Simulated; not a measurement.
## EuP (Fm-3m): relaxing the cell for a phonon run

Task: relax EuP (Fm-3m) tightly.

Program: an electronic-structure code. Level of theory: DFT PBEsol+U, scalar-relativistic, plane waves, PAW. Results are calculated unless marked as measured.

## (1) The structure

It takes space group Fm-3m (No. 225, cubic). The conventional cell has a = 5.916 Å, b = 5.916 Å, c = 5.916 Å, α = 90.00°, β = 90.00°, γ = 90.00°. Nearest to Eu lie 6 P at 2.96 Å. P has 6 Eu at 2.96 Å nearest. Farther neighbours are not listed.

## (2) A magnetic order at the starting cell, 2 atoms

Phonons depend on the magnetic state, so simple orders are compared first, at the starting cell. This run starts ferromagnetic.

Contents of input.yaml:

```yaml
crystal:
  lattice:
    - [0.0, 2.9580733393, 2.9580733393]
    - [2.9580733393, 0.0, 2.9580733393]
    - [2.9580733393, 2.9580733393, 0.0]
  atoms:
    - { symbol: Eu, position: [0.0, 0.0, 0.0], spin: 7.0 }
    - { symbol: P, position: [0.5, 0.5, 0.5] }
kpoints:
  mp_grid: { grid: [8, 8, 8] }
hamiltonian:
  xc: pbesol
  hubbard: { sites: [{ species: Eu, l: f, u_eff: 6.0 }] }
scf:
  occupations: { method: gaussian, width: 0.05 }
  max_iter: 100
output:
  forces: true
  stress: true
  eigenvalues: true
  populations: true
magnetization:
  spin_polarized: true
```

The run is started by

```
> dft run input.yaml --threads 8 --pin off --max-ram 14336MiB --backend cpu --events-out ev --progress --plain --runs-dir out
```

Numbers of over 12 decimals in the logs are rounded to 6 here.

What it wrote:

```text
Eu: projections on atomic orbitals take those of the free atom [Kr 4d10] 4f7 5s2 5p6 5d0 6s2, of charge +0.00 (hamiltonian.pseudopotentials.projection_atoms); the dataset's partial waves leave at most 1.0e-3 of an orbital's norm unspanned inside its sphere
[...]
k-point 28 ↓: bands = [... 7 lower, 7.7875, 12.9883, 12.9883, 14.6044, 15.9161, 16.5434, 17.7602, 17.7602, ... 6 higher]
Occupation matrices written to <dir>
--- Löwdin populations: 2 sites ---
  site symbol       q [e]    m [muB]
     0     Eu     16.9548     6.9168
     1      P      5.0187    -0.2249
  spilling = 0.001203 (of n_electrons = 22.000000)
[key lines of the parts left out:]
SCF converged after 25 iterations (16 of them in the search for the orbital order of the open f shells)
Magnetization: 6.6976 μB (14.3488 up, 7.6512 down)
Free energy (F): -9405.859281 eV
Fermi energy:    8.518024 eV
P = ⅓ Tr σ = -0.7068 GPa (-7.068 kbar)
```

Wall time 8.3 s (8 threads of Arm Neoverse V2, shared host); peak memory 0.44 GiB; 44 s of CPU time.

Numbers from this step:

```yaml
magnetization: 6.698 μB
absolute_magnetization: 7.006 μB
site_moments: 6.707, -0.1459 μB
pressure: -0.7068 GPa
volume_per_atom: 25.88 Å³
gap_on_the_k_mesh: 0 eV
```

The cell carries a net spin moment of 6.70 μB and an absolute one of 7.01 μB.

## (3) A magnetic order at the starting cell, 4 atoms

Phonons depend on the magnetic state, so simple orders are compared first, at the starting cell. This run starts antiferromagnetic, q = (0.5, 0.5, 0.5).

System of this step: EuP (Fm-3m). Symmetry: Fm-3m, No. 225, cubic system. The conventional cell has a = 5.916 Å, b = 5.916 Å, c = 5.916 Å, α = 90.00°, β = 90.00°, γ = 90.00°. Nearest to Eu lie 6 P at 2.96 Å. Nearest to P lie 6 Eu at 2.96 Å. Farther neighbours are not listed.

input.yaml, the sections that differ from step 2:

```yaml
crystal:
  lattice:
    - [2.9580733393, 0.0, -2.9580733393]
    - [2.9580733393, -2.9580733393, 0.0]
    - [-2.9580733393, -2.9580733393, -5.9161466786]
  atoms:
    - { symbol: Eu, position: [0.0, 0.5, 0.5], spin: -7.0 }
    - { symbol: Eu, position: [0.0, 0.0, 0.0], spin: 7.0 }
    - { symbol: P, position: [0.5, 0.25, 0.75] }
    - { symbol: P, position: [0.5, 0.75, 0.25] }
kpoints:
  mp_grid: { grid: [9, 9, 9] }
# hamiltonian, scf, output, magnetization: as in step 2
```

What it wrote:

```text
[...]
Crystal: 4 atoms, lattice volume = 103.535 Å³
Basis set: ecut = 420 eV, 1973 PW (Γ), exchange–correlation on 60×60×100 points (8 copies of the dense FFT grid, shifted against one another)
Bands: 38, of which v1, the nominal top of the filled ones, is band 22 counted from 1 (21 counted from 0)
Symmetry: 12 space group operations
[...]
k-point 84 ↓: bands = [... 18 lower, 7.6009, 7.6933, 7.7861, 8.0389, 8.0909, 12.3906, 12.6133, 13.3270, ... 12 higher]
Occupation matrices written to <dir>
--- Löwdin populations: 4 sites ---
  site symbol       q [e]    m [muB]
     0     Eu     16.9526    -7.0044
     1     Eu     16.9526     7.0044
     2      P      5.0203    -0.0000
     3      P      5.0203    -0.0000
  spilling = 0.001233 (of n_electrons = 44.000000)
[key lines of the parts left out:]
SCF converged after 33 iterations (21 of them in the search for the orbital order of the open f shells)
Magnetization: -0.0000 μB (22.0000 up, 22.0000 down)
Free energy (F): -18811.766172 eV
Fermi energy:    8.552505 eV
P = ⅓ Tr σ = -0.7608 GPa (-7.608 kbar)
```

It took 1.9 min on 8 threads; peak memory 0.97 GiB; 13 min of CPU time.

This step gave:

| Property | Result |
| --- | --- |
| absolute magnetization | 14.08 μB |
| site moments | -6.745, 6.745, -4.99e-6, -4.99e-6 μB |
| pressure | -0.7608 GPa |

The cell carries a net spin moment of 0.00 μB and an absolute one of 14.08 μB, so the moments cancel.

## (4) A magnetic order at the starting cell, 4 atoms (run 2)

Phonons depend on the magnetic state, so simple orders are compared first, at the starting cell. This run starts antiferromagnetic, q = (0.5, 0.5, 0).

input.yaml, the sections that differ from step 3:

```yaml
crystal:
  lattice:
    - [2.9580733393, -2.9580733393, 0.0]
    - [-2.9580733393, -2.9580733393, 0.0]
    - [0.0, 0.0, -5.9161466786]
  atoms:
    - { symbol: Eu, position: [0.5, 0.5, 0.5], spin: -7.0 }
    - { symbol: Eu, position: [0.0, 0.0, 0.0], spin: 7.0 }
    - { symbol: P, position: [0.5, 0.5, 0.0] }
    - { symbol: P, position: [0.0, 0.0, 0.5] }
kpoints:
  mp_grid: { grid: [8, 8, 6] }
# hamiltonian, scf, output, magnetization: as in step 3
```

What it wrote:

```text
[...]
Crystal: 4 atoms, lattice volume = 103.535 Å³
Basis set: ecut = 420 eV, 1963 PW (Γ), exchange–correlation on 60×60×80 points (8 copies of the dense FFT grid, shifted against one another)
Bands: 38, of which v1, the nominal top of the filled ones, is band 22 counted from 1 (21 counted from 0)
Symmetry: 16 space group operations
[...]
k-point 59 ↓: bands = [... 18 lower, 7.7629, 7.7629, 7.7927, 7.7927, 8.1083, 12.5525, 12.5525, 13.1919, ... 12 higher]
Occupation matrices written to <dir>
--- Löwdin populations: 4 sites ---
  site symbol       q [e]    m [muB]
     0     Eu     16.9523    -6.9367
     1     Eu     16.9524     6.9368
     2      P      5.0207    -0.0986
     3      P      5.0206     0.0986
  spilling = 0.001228 (of n_electrons = 44.000000)
[key lines of the parts left out:]
SCF converged after 29 iterations (19 of them in the search for the orbital order of the open f shells)
Magnetization: 0.0000 μB (22.0000 up, 22.0000 down)
Free energy (F): -18811.738163 eV
Fermi energy:    8.528221 eV
P = ⅓ Tr σ = -0.7211 GPa (-7.211 kbar)
```

Elapsed: 78 s, on 8 threads; peak memory 0.8 GiB; 8.7 min of CPU time.

The cell carries a net spin moment of 0.00 μB and an absolute one of 13.96 μB, so the moments cancel.

## (5) The orders compared

An antiferromagnetic start is carried into the relaxation if it ends more than 3 meV per atom below the ferromagnetic start.

Numbers from this step:

* start carried on: antiferromagnetic, q = (0.5, 0.5, 0.5)

Orders, by row:

```tsv
starting order	atoms	energy from the first start (meV/atom)	largest moment (μB)	gap on mesh (eV)	net moment of the cell (μB)	order kept
ferromagnetic	2	0	6.71	0	6.7	yes
antiferromagnetic, q = (0.5, 0.5, 0.5)	4	-11.9	6.75	0	0	yes
antiferromagnetic, q = (0.5, 0.5, 0)	4	-5.1	6.72	0	0	yes
```

The start carried on is the antiferromagnetic, q = (0.5, 0.5, 0.5) one.

## (6) Probe on a coarse mesh

First a cheap look: the gap decides the mesh and the occupations, the pressure tells how far the cell has to move.

input.yaml, the sections that differ from step 4:

```yaml
crystal:
  lattice:
    - [2.9580733393, 0.0, -2.9580733393]
    - [2.9580733393, -2.9580733393, 0.0]
    - [-2.9580733393, -2.9580733393, -5.9161466786]
  atoms:
    - { symbol: Eu, position: [0.0, 0.5, 0.5], spin: -7.0 }
    - { symbol: Eu, position: [0.0, 0.0, 0.0], spin: 7.0 }
    - { symbol: P, position: [0.5, 0.25, 0.75] }
    - { symbol: P, position: [0.5, 0.75, 0.25] }
kpoints:
  mp_grid: { grid: [6, 6, 6] }
scf:
  occupations: { method: gaussian, width: 0.1 }
  lower_state_search: "off"
# hamiltonian, output, magnetization: as in step 4
```

What it wrote:

```text
[...]
Crystal: 4 atoms, lattice volume = 103.535 Å³
Basis set: ecut = 420 eV, 1973 PW (Γ), exchange–correlation on 60×60×100 points (8 copies of the dense FFT grid, shifted against one another)
Bands: 35, of which v1, the nominal top of the filled ones, is band 22 counted from 1 (21 counted from 0)
Symmetry: 12 space group operations
[...]
k-point 31 ↓: bands = [... 18 lower, 7.5812, 7.6837, 7.7938, 8.0482, 8.0813, 12.4639, 12.5047, 13.4246, ... 9 higher]
Occupation matrices written to <dir>
--- Löwdin populations: 4 sites ---
  site symbol       q [e]    m [muB]
     0     Eu     16.9544    -7.0101
     1     Eu     16.9544     7.0101
     2      P      5.0183    -0.0000
     3      P      5.0183    -0.0000
  spilling = 0.001239 (of n_electrons = 44.000000)
[key lines of the parts left out:]
SCF converged after 17 iterations
Magnetization: 0.0000 μB (22.0000 up, 22.0000 down)
Free energy (F): -18811.790067 eV
Fermi energy:    8.567837 eV
P = ⅓ Tr σ = -0.8193 GPa (-8.193 kbar)
```

Wall time 2.4 s (8 threads); peak memory 0.69 GiB; 16 s of CPU time.

Numbers from this step:

```
absolute magnetization : 14.09 μB
site moments           : -6.747, 6.747, 1.05e-18, 3.05e-17 μB
pressure               : -0.8193 GPa
```

The coarse mesh shows no gap and a pressure of -0.8 GPa.

[end of part 1 of 2]

[Logs are printed without paths, hosts, clocks, repeated set-up lines and the standing remarks that a program may print on its own settings, such as how far it seeks lower states.]

[Hosts, paths, dates, database ids (printed as entryN), source tags and the programs' standing remarks are cut or masked in the printed files.]
